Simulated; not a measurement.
# H_i (bond centre, by O) in SrO (Fm-3m), charge −1

How does the lattice of SrO (Fm-3m) respond to H_i (bond centre, by O) at charge −1, and which states lie at the filling edge? The model is a cell of 54 host atoms with 1 H put in.

Main program and level: unnamed code; plane-wave PAW DFT, r2SCAN and PBEsol; relaxation and single points of a defect supercell at fixed charge in a uniform background.

Report form: the programs' logs are mostly left out.

## Step 1: Starting point

The cell holds 55 atoms: 27 Sr, 27 O and 1 H. Its edges and angles: a = 10.947 Å, b = 10.947 Å, c = 10.947 Å, α = 60.0°, β = 60.0°, γ = 60.0°. It derives from SrO (space group Fm-3m). Nearest the centre at fractional (0.583, 0.583, 0.417): H55 at 0.00 Å, Sr27 at 1.29 Å, O52 at 1.29 Å, O34 at 2.88 Å, O36 at 2.88 Å, O46 at 2.88 Å, O48 at 2.88 Å, Sr31 at 2.88 Å. The cell carries charge −1.

Structure file:

```xyz
55
Lattice="0.0000 7.7404 7.7404 7.7404 0.0000 7.7404 7.7404 7.7404 0.0000" Properties=species:S:1:pos:R:3 pbc="T T T"
Sr    2.5801    2.5801    2.5801
O     0.0000    0.0000    0.0000
Sr    5.1603    5.1603    2.5801
O     2.5801    2.5801    0.0000
Sr    7.7404    7.7404    2.5801
O     5.1603    5.1603    0.0000
Sr    5.1603    2.5801    5.1603
O     2.5801    0.0000    2.5801
Sr    7.7404    5.1603    5.1603
O     5.1603    2.5801    2.5801
Sr   10.3205    7.7404    5.1603
O     7.7404    5.1603    2.5801
Sr    7.7404    2.5801    7.7404
O     5.1603    0.0000    5.1603
Sr   10.3205    5.1603    7.7404
O     7.7404    2.5801    5.1603
Sr   12.9007    7.7404    7.7404
O    10.3205    5.1603    5.1603
Sr    2.5801    5.1603    5.1603
O     0.0000    2.5801    2.5801
Sr    5.1603    7.7404    5.1603
O     2.5801    5.1603    2.5801
Sr    7.7404   10.3205    5.1603
O     5.1603    7.7404    2.5801
Sr    5.1603    5.1603    7.7404
O     2.5801    2.5801    5.1603
Sr    7.7404    7.7404    7.7404
O     5.1603    5.1603    5.1603
Sr   10.3205   10.3205    7.7404
O     7.7404    7.7404    5.1603
Sr    7.7404    5.1603   10.3205
O     5.1603    2.5801    7.7404
Sr   10.3205    7.7404   10.3205
O     7.7404    5.1603    7.7404
Sr   12.9007   10.3205   10.3205
O    10.3205    7.7404    7.7404
Sr    2.5801    7.7404    7.7404
O     0.0000    5.1603    5.1603
Sr    5.1603   10.3205    7.7404
O     2.5801    7.7404    5.1603
Sr    7.7404   12.9007    7.7404
O     5.1603   10.3205    5.1603
Sr    5.1603    7.7404   10.3205
O     2.5801    5.1603    7.7404
Sr    7.7404   10.3205   10.3205
O     5.1603    7.7404    7.7404
Sr   10.3205   12.9007   10.3205
O     7.7404   10.3205    7.7404
Sr    7.7404    7.7404   12.9007
O     5.1603    5.1603   10.3205
Sr   10.3205   10.3205   12.9007
O     7.7404    7.7404   10.3205
Sr   12.9007   12.9007   12.9007
O    10.3205   10.3205   10.3205
H     7.7404    7.7404    9.0305
```

Screening for the image-charge correction: ε∞ = 3.86, ε0 = 21.43, computed on the host (DFPT, PBEsol, on the r2SCAN cell), and a cell off the functional's own equilibrium shifts the ionic part.

The cell's shortest repeat is 10.9 Å.

## Step 2: Relaxing the atoms, r2SCAN

Random displacements of about 0.05 Å break the site symmetry at the start, so that the relaxation can reach a distorted minimum if there is one. Forces are taken at one point at (¼, ¼, ¼). The cell holds 1 electron more than the neutral one, with a uniform background that keeps it neutral on the whole.

qm1.relax/input.yaml

```yaml
crystal:
  lattice:
    - [0.0, 2.58013597, 2.58013597]
    - [2.58013597, 0.0, 2.58013597]
    - [2.58013597, 2.58013597, 0.0]
  atoms:
    - { symbol: Sr, position: [0.5, 0.5, 0.5] }
    - { symbol: O, position: [0.0, 0.0, 0.0] }
  supercell: [3, 3, 3]
  defects:
    - { interstitial: { symbol: H, position: [0.583333, 0.583333, 0.416667] } }
total_charge: -1
basis:
  ecutwfc: 500
  xc_grid: 2
hamiltonian:
  xc: r2scan
  pseudopotentials: { kind: paw, paw: { folder: soft_1 } }
kpoints:
  mp_grid: { grid: [1, 1, 1], shift: [0.25, 0.25, 0.25] }
scf:
  occupations: { method: fixed }
  max_iter: 60
output:
  forces: true
  charged_corrections: { epsilon: 3.86, static_epsilon: 21.43 }
relax:
  f_tol: 0.02
  max_steps: 80
  random_displacement: { amplitude: 0.05, seed: 1766 }
checkpoint:
  write: "../qm1.relax.run"
  compress: false
  write_wavefunctions: true
  write_every: 100000
```

Launch:

```
> dft run input.yaml --threads 4 --pin off --max-ram 15073MiB --backend cpu --events-out ev --progress --plain --runs-dir out
```

Wall time 4.8 min (4 threads of Arm Neoverse V1, shared host); peak memory 2.2 GiB.

Step by step:

| step | energy less that of the first step (eV) | largest force component (eV/Å) |
| --- | --- | --- |
| 1 | 0.0000 | 15.2309 |
| 2 | -3.5370 | 7.0280 |
| 3 | -4.8755 | 3.3802 |
| 4 | -5.4955 | 1.3721 |
| 5 | -5.8261 | 0.7114 |
| 6 | -6.0344 | 0.7342 |
| 7 | -6.2625 | 1.5281 |
| 8 | -6.8423 | 2.1264 |
| 9 | -7.4356 | 2.0419 |
| 10 | -7.9569 | 1.4932 |
| 11 | -8.2736 | 0.9259 |
| 12 | -8.4854 | 0.4720 |
| 13 | -8.6143 | 0.0964 |
| 14 | -8.6253 | 0.0054 |
| 15 | -8.6253 | 0.0054 |

The atoms that moved most (Å, from the sites as typed, ahead of the random displacement, the mean shift of all atoms taken out):

| atom | dx | dy | dz | length |
| --- | --- | --- | --- | --- |
| H55 | 1.264 | 1.263 | 0.000 | 1.787 |
| O52 | -0.156 | -0.156 | 0.136 | 0.259 |
| O36 | 0.111 | -0.155 | -0.132 | 0.231 |
| O48 | -0.154 | 0.111 | -0.131 | 0.231 |
| O54 | 0.109 | 0.109 | 0.132 | 0.203 |
| Sr29 | -0.053 | -0.053 | 0.029 | 0.080 |
| Sr45 | 0.004 | -0.052 | -0.028 | 0.059 |
| Sr33 | -0.051 | 0.004 | -0.027 | 0.058 |

The largest force component ends at 0.0054 eV/Å, within the tolerance of 0.02 eV/Å. The energy fell by 8.63 eV, counted from the randomly displaced start.

Neighbours of H55 at the end:

| atom | distance (Å) |
| --- | --- |
| Sr27 | 2.185 |
| Sr33 | 2.186 |
| Sr45 | 2.187 |
| Sr29 | 2.187 |
| O52 | 2.462 |
| O36 | 2.463 |
| O48 | 2.464 |
| O54 | 2.468 |

## Step 3: Levels and charges at this geometry

Defect states can disperse in a cell of this size, so the energy is taken again at a 2×2×2 shifted mesh, on the relaxed structure. This run also reports how far each state near the gap is spread.

The sampling is now a 2×2×2 shifted mesh.

qm1.point/input.yaml

```yaml
crystal:
  checkpoint: "../qm1.relax.run"
  host: checkpoint
total_charge: -1
basis:
  ecutwfc: 500
  xc_grid: 2
hamiltonian:
  xc: r2scan
  pseudopotentials: { kind: paw, paw: { folder: soft_1 } }
kpoints:
  mp_grid: { grid: [2, 2, 2], shift: [0.5, 0.5, 0.5] }
scf:
  occupations: { method: fermi_dirac, width: 0.01 }
  max_iter: 60
output:
  forces: true
  eigenvalues: true
  charged_corrections:
    epsilon: 3.86
    static_epsilon: 21.43
    defect_position: [0.583333, 0.583333, 0.416667]
  eigenstates: { localisation: true }
  populations: true
  band_densities: [{ bands: [v1, v1] }, { bands: [c1, c1] }]
  write_density: true
  write_potential: true
  volumetric_format: npy
checkpoint:
  read: "../qm1.relax.run"
  write: "../qm1.point.run"
  compress: false
  write_wavefunctions: false
  write_every: 100000
```

The job ended after 2.4 min (4 threads; peak memory 5.6 GiB).

Under r2SCAN at a 2×2×2 shifted mesh the largest force component on this structure is 0.01 eV/Å.

From eigenstates.tsv, first k-point; energies on the run's zero. The participation number counts the atoms that a state is spread over, of 55; bands count from 0.

| spin | band | energy (eV) | occupation | participation | largest share on | share |
| --- | --- | --- | --- | --- | --- | --- |
| both | 211 | 7.353 | 2.00 | 18.8 | O48 | 0.09 |
| both | 212 | 7.357 | 2.00 | 19.3 | O54 | 0.12 |
| both | 213 | 7.357 | 2.00 | 19.2 | O54 | 0.12 |
| both | 214 | 7.443 | 2.00 | 24.2 | O48 | 0.08 |
| both | 215 | 7.443 | 2.00 | 24.1 | O52 | 0.09 |
| both | 216 | 8.592 | 2.00 | 4.7 | H55 | 0.42 |
| both | 217 | 11.793 | 0.00 | 49.8 | Sr25 | 0.03 |
| both | 218 | 11.793 | 0.00 | 49.8 | Sr51 | 0.03 |
| both | 219 | 11.908 | 0.00 | 47.2 | Sr53 | 0.04 |
| both | 220 | 12.265 | 0.00 | 49.3 | Sr29 | 0.03 |
| both | 221 | 12.266 | 0.00 | 49.3 | Sr27 | 0.03 |

Under r2SCAN at the first k-point of a 2×2×2 shifted mesh, the highest filled state is spread over 5 of 55 atoms, and the lowest empty one, 3.20 eV above it, is spread over 50 of 55 atoms.

Löwdin populations of the atoms near the centre, and their excess over far atoms of the same element, which can also hold differences between inequivalent host sites (the log counts sites from 0):

| atom | distance from the centre (Å) | electrons | excess |
| --- | --- | --- | --- |
| Sr27 | 1.26 | 8.332 | -0.001 |
| O52 | 1.45 | 7.376 | -0.003 |
| H55 | 1.79 | 1.732 | - |
| Sr33 | 2.83 | 8.332 | -0.001 |
| Sr45 | 2.83 | 8.332 | -0.001 |
| O34 | 2.90 | 7.377 | -0.002 |
| O46 | 2.90 | 7.377 | -0.002 |
| Sr31 | 2.91 | 8.332 | -0.002 |

Smooth density of the highest filled band in the ac plane at fractional y = 0.583, through the centre, with atoms of H within 0.45 Å of it.

Ten steps, logarithmic in the rise over the least value, from '0' (0.00 × 1e-1 Å⁻³) to '9' (8.57 × 1e-1 Å⁻³), each cell a mean:
```
0000000000000000000000000000000
0000000000000000000000000000000
0000000000000000000000000000000
0000000000000000000000000000000
0000000000000111100000000000000
0000000000000000000000000000000
0000000000111001210011000000000
0000000000121013443101100000000
0000000000011024677520110000000
0000000000000014799852000000000
0000000000000003579864100000000
0000000000000101346654200100000
0000000000000010012332100100000
0000000000000000000000000100000
0000000000000000000011100000000
0000000000000000000011110000000
0000000000000000000000000000000
0000000000000000000000000000000
0000000000000000000000000000000
0000000000000000000000000000000
0000000000000000000000000000000
0000000000000000000000000000000
0000000000000000000000000000000
0000000000000000000000000000000
```
Columns run along a (10.9 Å), rows up along c (10.9 Å). Atoms in or near the plane, at fractional coordinates: H at (0.58, 0.58).

Smooth density of the lowest empty band in the ac plane at fractional y = 0.583, through the centre, with atoms of H within 0.45 Å of it.

Values in units of 1e-3 Å⁻³, 13 rows by 16 columns, each cell a mean:
```
1.1 0.4 1.9 3.6 3.3 1.6 0.4 1.4 3.0 3.1 1.8 0.6 0.9 3.3 4.7 3.2
3.7 1.8 2.4 3.5 3.5 3.3 2.1 1.5 3.3 3.3 3.2 2.6 1.4 3.9 4.8 4.5
2.0 2.4 3.2 1.7 1.5 1.3 1.7 4.1 3.2 1.1 1.4 1.7 2.1 3.3 2.1 1.9
0.6 0.4 2.2 2.0 0.7 0.8 0.5 1.0 1.8 0.4 0.7 0.8 0.7 2.9 1.5 0.4
0.7 0.6 1.7 3.1 2.1 0.8 0.7 0.5 1.2 1.5 0.7 0.7 0.7 2.3 3.2 1.7
1.9 0.7 1.9 3.4 3.6 2.6 1.0 0.7 1.3 4.9 1.5 0.6 0.7 2.3 3.5 3.2
2.3 3.5 5.3 2.9 2.5 2.7 2.8 4.3 2.7 0.8 0.7 1.1 4.2 3.5 2.6 2.3
0.6 0.5 3.3 1.9 0.5 0.7 0.4 1.7 2.9 0.4 0.7 0.6 1.0 2.9 0.9 0.5
0.6 0.8 2.4 3.9 2.2 0.9 0.5 1.6 3.3 1.9 0.8 0.9 0.7 2.4 3.1 1.3
1.6 0.5 2.4 4.4 4.5 2.7 0.6 1.4 3.3 3.6 2.4 1.0 0.8 2.5 3.8 3.4
3.1 2.9 3.4 3.8 3.8 3.7 3.1 3.4 3.5 2.8 2.7 2.7 1.9 3.1 3.2 3.0
0.9 1.3 4.1 1.7 1.1 1.3 1.0 3.8 3.4 0.7 0.9 0.8 1.7 3.3 1.0 0.9
0.6 0.5 2.1 3.0 1.1 0.6 0.4 1.3 2.9 1.2 0.6 0.6 0.9 3.5 2.8 0.7
```
Columns run along a (10.9 Å), rows up along c (10.9 Å). Atoms in or near the plane, at fractional coordinates: H at (0.58, 0.58).

Electrostatic potential energy in the ac plane at fractional y = 0.583, through the centre, with atoms of H within 0.45 Å of it. With pseudopotentials it is smooth inside the atoms' cores, unlike the true potential.

Values in eV, 13 rows by 16 columns, each cell a mean:
```
 11  11  11  11  11  12  11  11  11  11  11  11  11  11  10  11
  7   0   1   9  11   9   3   0   7  11  10   5  -1   4   9  10
  9  -4 -16   0  11  11   2 -16  -8   8  12   7 -10 -13   5  11
 10   9   2   3  10  12  11   4   0   7  12  11   8   1   5  11
 11  12  11  10  11  12  12  12  10   8  12  12  12  11  10  12
  8   5   7  10  11   9   5   5   8  -9   8   7   4   8  11  11
  8  -6 -13   3  11  10   1 -15  -4  10  12   4 -13  -8   7  11
 11   6  -5   0  10  12   9  -2  -4   7  12  11   1  -6   5  11
 10  12  10   8  11  11  11  11   8  10  12  12  12   9   9  12
 10   9  10  10  11  10   9   9  10  11  11  10   9  10  11  11
  7  -4  -6   6  11   9   0  -8   2  10  10   4  -7  -2   9  11
 11   1 -13  -1  10  12   6 -10  -7   8  12   9  -5 -12   4  11
  9  11   7   6  10  10  11   9   5   9  11  10  10   5   7  11
```
Columns run along a (10.9 Å; values clipped at the 3rd and 97th percentile), rows up along c (10.9 Å). Atoms in or near the plane, at fractional coordinates: H at (0.58, 0.58).

## Step 4: Single point on the relaxed structure, PBEsol

PBEsol on the same structure is run to see how far the result rests on the functional, though not on the errors that semilocal functionals share; the sampling changes too, to one point at (¼, ¼, ¼), so differences hold both changes. This run also reports how far each state near the gap is spread.

The sampling is now one point at (¼, ¼, ¼).

qm1.pbesol/input.yaml

```yaml
crystal:
  checkpoint: "../qm1.relax.run"
  host: checkpoint
total_charge: -1
basis:
  ecutwfc: 420
  xc_grid: 2
hamiltonian:
  xc: pbesol
  pseudopotentials: { kind: paw, paw: { folder: soft_1 }, xc_functional: pbe }
kpoints:
  mp_grid: { grid: [1, 1, 1], shift: [0.25, 0.25, 0.25] }
scf:
  occupations: { method: fermi_dirac, width: 0.01 }
  max_iter: 60
output:
  forces: true
  eigenvalues: true
  charged_corrections:
    epsilon: 3.86
    static_epsilon: 21.43
    defect_position: [0.583333, 0.583333, 0.416667]
  eigenstates: { localisation: true }
  populations: true
  band_densities: [{ bands: [v1, v1] }, { bands: [c1, c1] }]
  write_density: true
  write_potential: true
  volumetric_format: npy
checkpoint:
  write: "../qm1.pbesol.run"
  compress: false
  write_wavefunctions: false
  write_every: 100000
```

It took 30 s on 4 threads; peak memory 1.6 GiB.

Under PBEsol at one point at (¼, ¼, ¼) the largest force component on this structure is 0.03 eV/Å.

Under PBEsol at one point at (¼, ¼, ¼), the highest filled state is spread over 5 of 55 atoms, and the lowest empty one, 2.69 eV above it, is spread over 50 of 55 atoms.

Smooth density of the highest filled band in the ac plane at fractional y = 0.583, through the centre, with atoms of H within 0.45 Å of it.

Values in units of 1e-1 Å⁻³, 13 rows by 16 columns, each cell a mean:
```
0.0 0.0 0.0 0.0 0.0 0.0 0.0 0.0 0.0 0.0 0.0 0.0 0.0 0.0 0.0 0.0
0.0 0.0 0.0 0.0 0.0 0.0 0.0 0.0 0.0 0.0 0.0 0.0 0.0 0.0 0.0 0.0
0.0 0.0 0.0 0.0 0.0 0.0 0.0 0.1 0.0 0.0 0.0 0.0 0.0 0.0 0.0 0.0
0.0 0.0 0.0 0.0 0.0 0.1 0.1 0.1 0.2 0.1 0.1 0.0 0.0 0.0 0.0 0.0
0.0 0.0 0.0 0.0 0.0 0.0 0.1 0.2 1.5 1.9 0.3 0.1 0.0 0.0 0.0 0.0
0.0 0.0 0.0 0.0 0.0 0.0 0.0 0.1 1.6 6.5 2.0 0.2 0.0 0.0 0.0 0.0
0.0 0.0 0.0 0.0 0.0 0.0 0.0 0.0 0.2 0.8 0.8 0.2 0.0 0.0 0.0 0.0
0.0 0.0 0.0 0.0 0.0 0.0 0.0 0.0 0.0 0.0 0.0 0.0 0.0 0.0 0.0 0.0
0.0 0.0 0.0 0.0 0.0 0.0 0.0 0.0 0.0 0.0 0.0 0.1 0.0 0.0 0.0 0.0
0.0 0.0 0.0 0.0 0.0 0.0 0.0 0.0 0.0 0.0 0.0 0.0 0.0 0.0 0.0 0.0
0.0 0.0 0.0 0.0 0.0 0.0 0.0 0.0 0.0 0.0 0.0 0.0 0.0 0.0 0.0 0.0
0.0 0.0 0.0 0.0 0.0 0.0 0.0 0.0 0.0 0.0 0.0 0.0 0.0 0.0 0.0 0.0
0.0 0.0 0.0 0.0 0.0 0.0 0.0 0.0 0.0 0.0 0.0 0.0 0.0 0.0 0.0 0.0
```
Columns run along a (10.9 Å), rows up along c (10.9 Å). Atoms in or near the plane, at fractional coordinates: H at (0.58, 0.58).

From the caveats of place-levels on the r2SCAN run of this state at a 2×2×2 shifted mesh, each cut to its opening words:

- charge −1: its alignment with the host at atomic sites is doubtful: the cell is too small to show whether the defect's potential has decayed: take a larger one

## Step 5: Summary of results

* charge: −1
* total moment: none, the run has no spin polarisation
* energy gained in the first finished relaxation of this state as set up: 8.63 eV, from the start as set up
* largest displacement from the places given at the start (r2SCAN): 1.79 Å
* neighbours of H55 (r2SCAN): Sr 2.19, Sr 2.19, Sr 2.19, Sr 2.19, O 2.46, O 2.46, O 2.46, O 2.47 Å
* correction by place-levels, image charge and alignment (r2SCAN): 0.07 eV
* highest filled state at the first k-point (r2SCAN, 2×2×2 shifted mesh): spread over 5 of 55 atoms
* lowest empty state at the first k-point (r2SCAN, 2×2×2 shifted mesh): 3.20 eV above it, spread over 50 of 55 atoms
* highest filled state at the first k-point (PBEsol, one point at (¼, ¼, ¼)): spread over 5 of 55 atoms
* lowest empty state at the first k-point (PBEsol, one point at (¼, ¼, ¼)): 2.69 eV above it, spread over 50 of 55 atoms

What this shows: At charge −1 the cell relaxes by 8.63 eV from its start (a figure that depends in part on that start) in its first finished relaxation; after the last one (r2SCAN) atoms stand up to 1.79 Å from the places given at the start; at the first k-point (r2SCAN, 2×2×2 shifted mesh) the highest filled state is spread over 5 of 55 atoms and the lowest empty one lies 3.20 eV above it. place-levels (r2SCAN) holds charge −1 at 0 μB, and puts (0/−1) at 1.60 eV (no change of the lowest state) above the valence top, with a gap of 3.80 eV. The energy fell by 8.625 eV from the randomly displaced start; against the sites as typed, H55 ends farthest off, by 1.79 Å, once the mean shift is taken out. H55 ends 1.79 Å from where it was put, so the defect's name tells the start alone. Against a neutral run at the same places, place-levels reads the difference in charge as narrow (1.29 Å where it is widest against the cell, wide from 1.55 Å); the carrier so read can be that of either run. Keep in mind (r2SCAN results): r2SCAN makes the gap too small and tends to spread out bound carriers.

[Logs are printed without paths, hosts, clocks, repeated set-up lines and the standing remarks that a program may print on its own settings, such as how far it seeks lower states.]

[Hosts, paths, dates, database ids (printed as entryN), source tags and the programs' standing remarks are cut or masked in the printed files.]

[A defect's name tells the site on which it was built; relaxed atoms can leave that site.]

[For some hosts the program warned that the k-mesh of the response run may be too coarse for force constants and the static dielectric constant; such warnings are not shown here.]
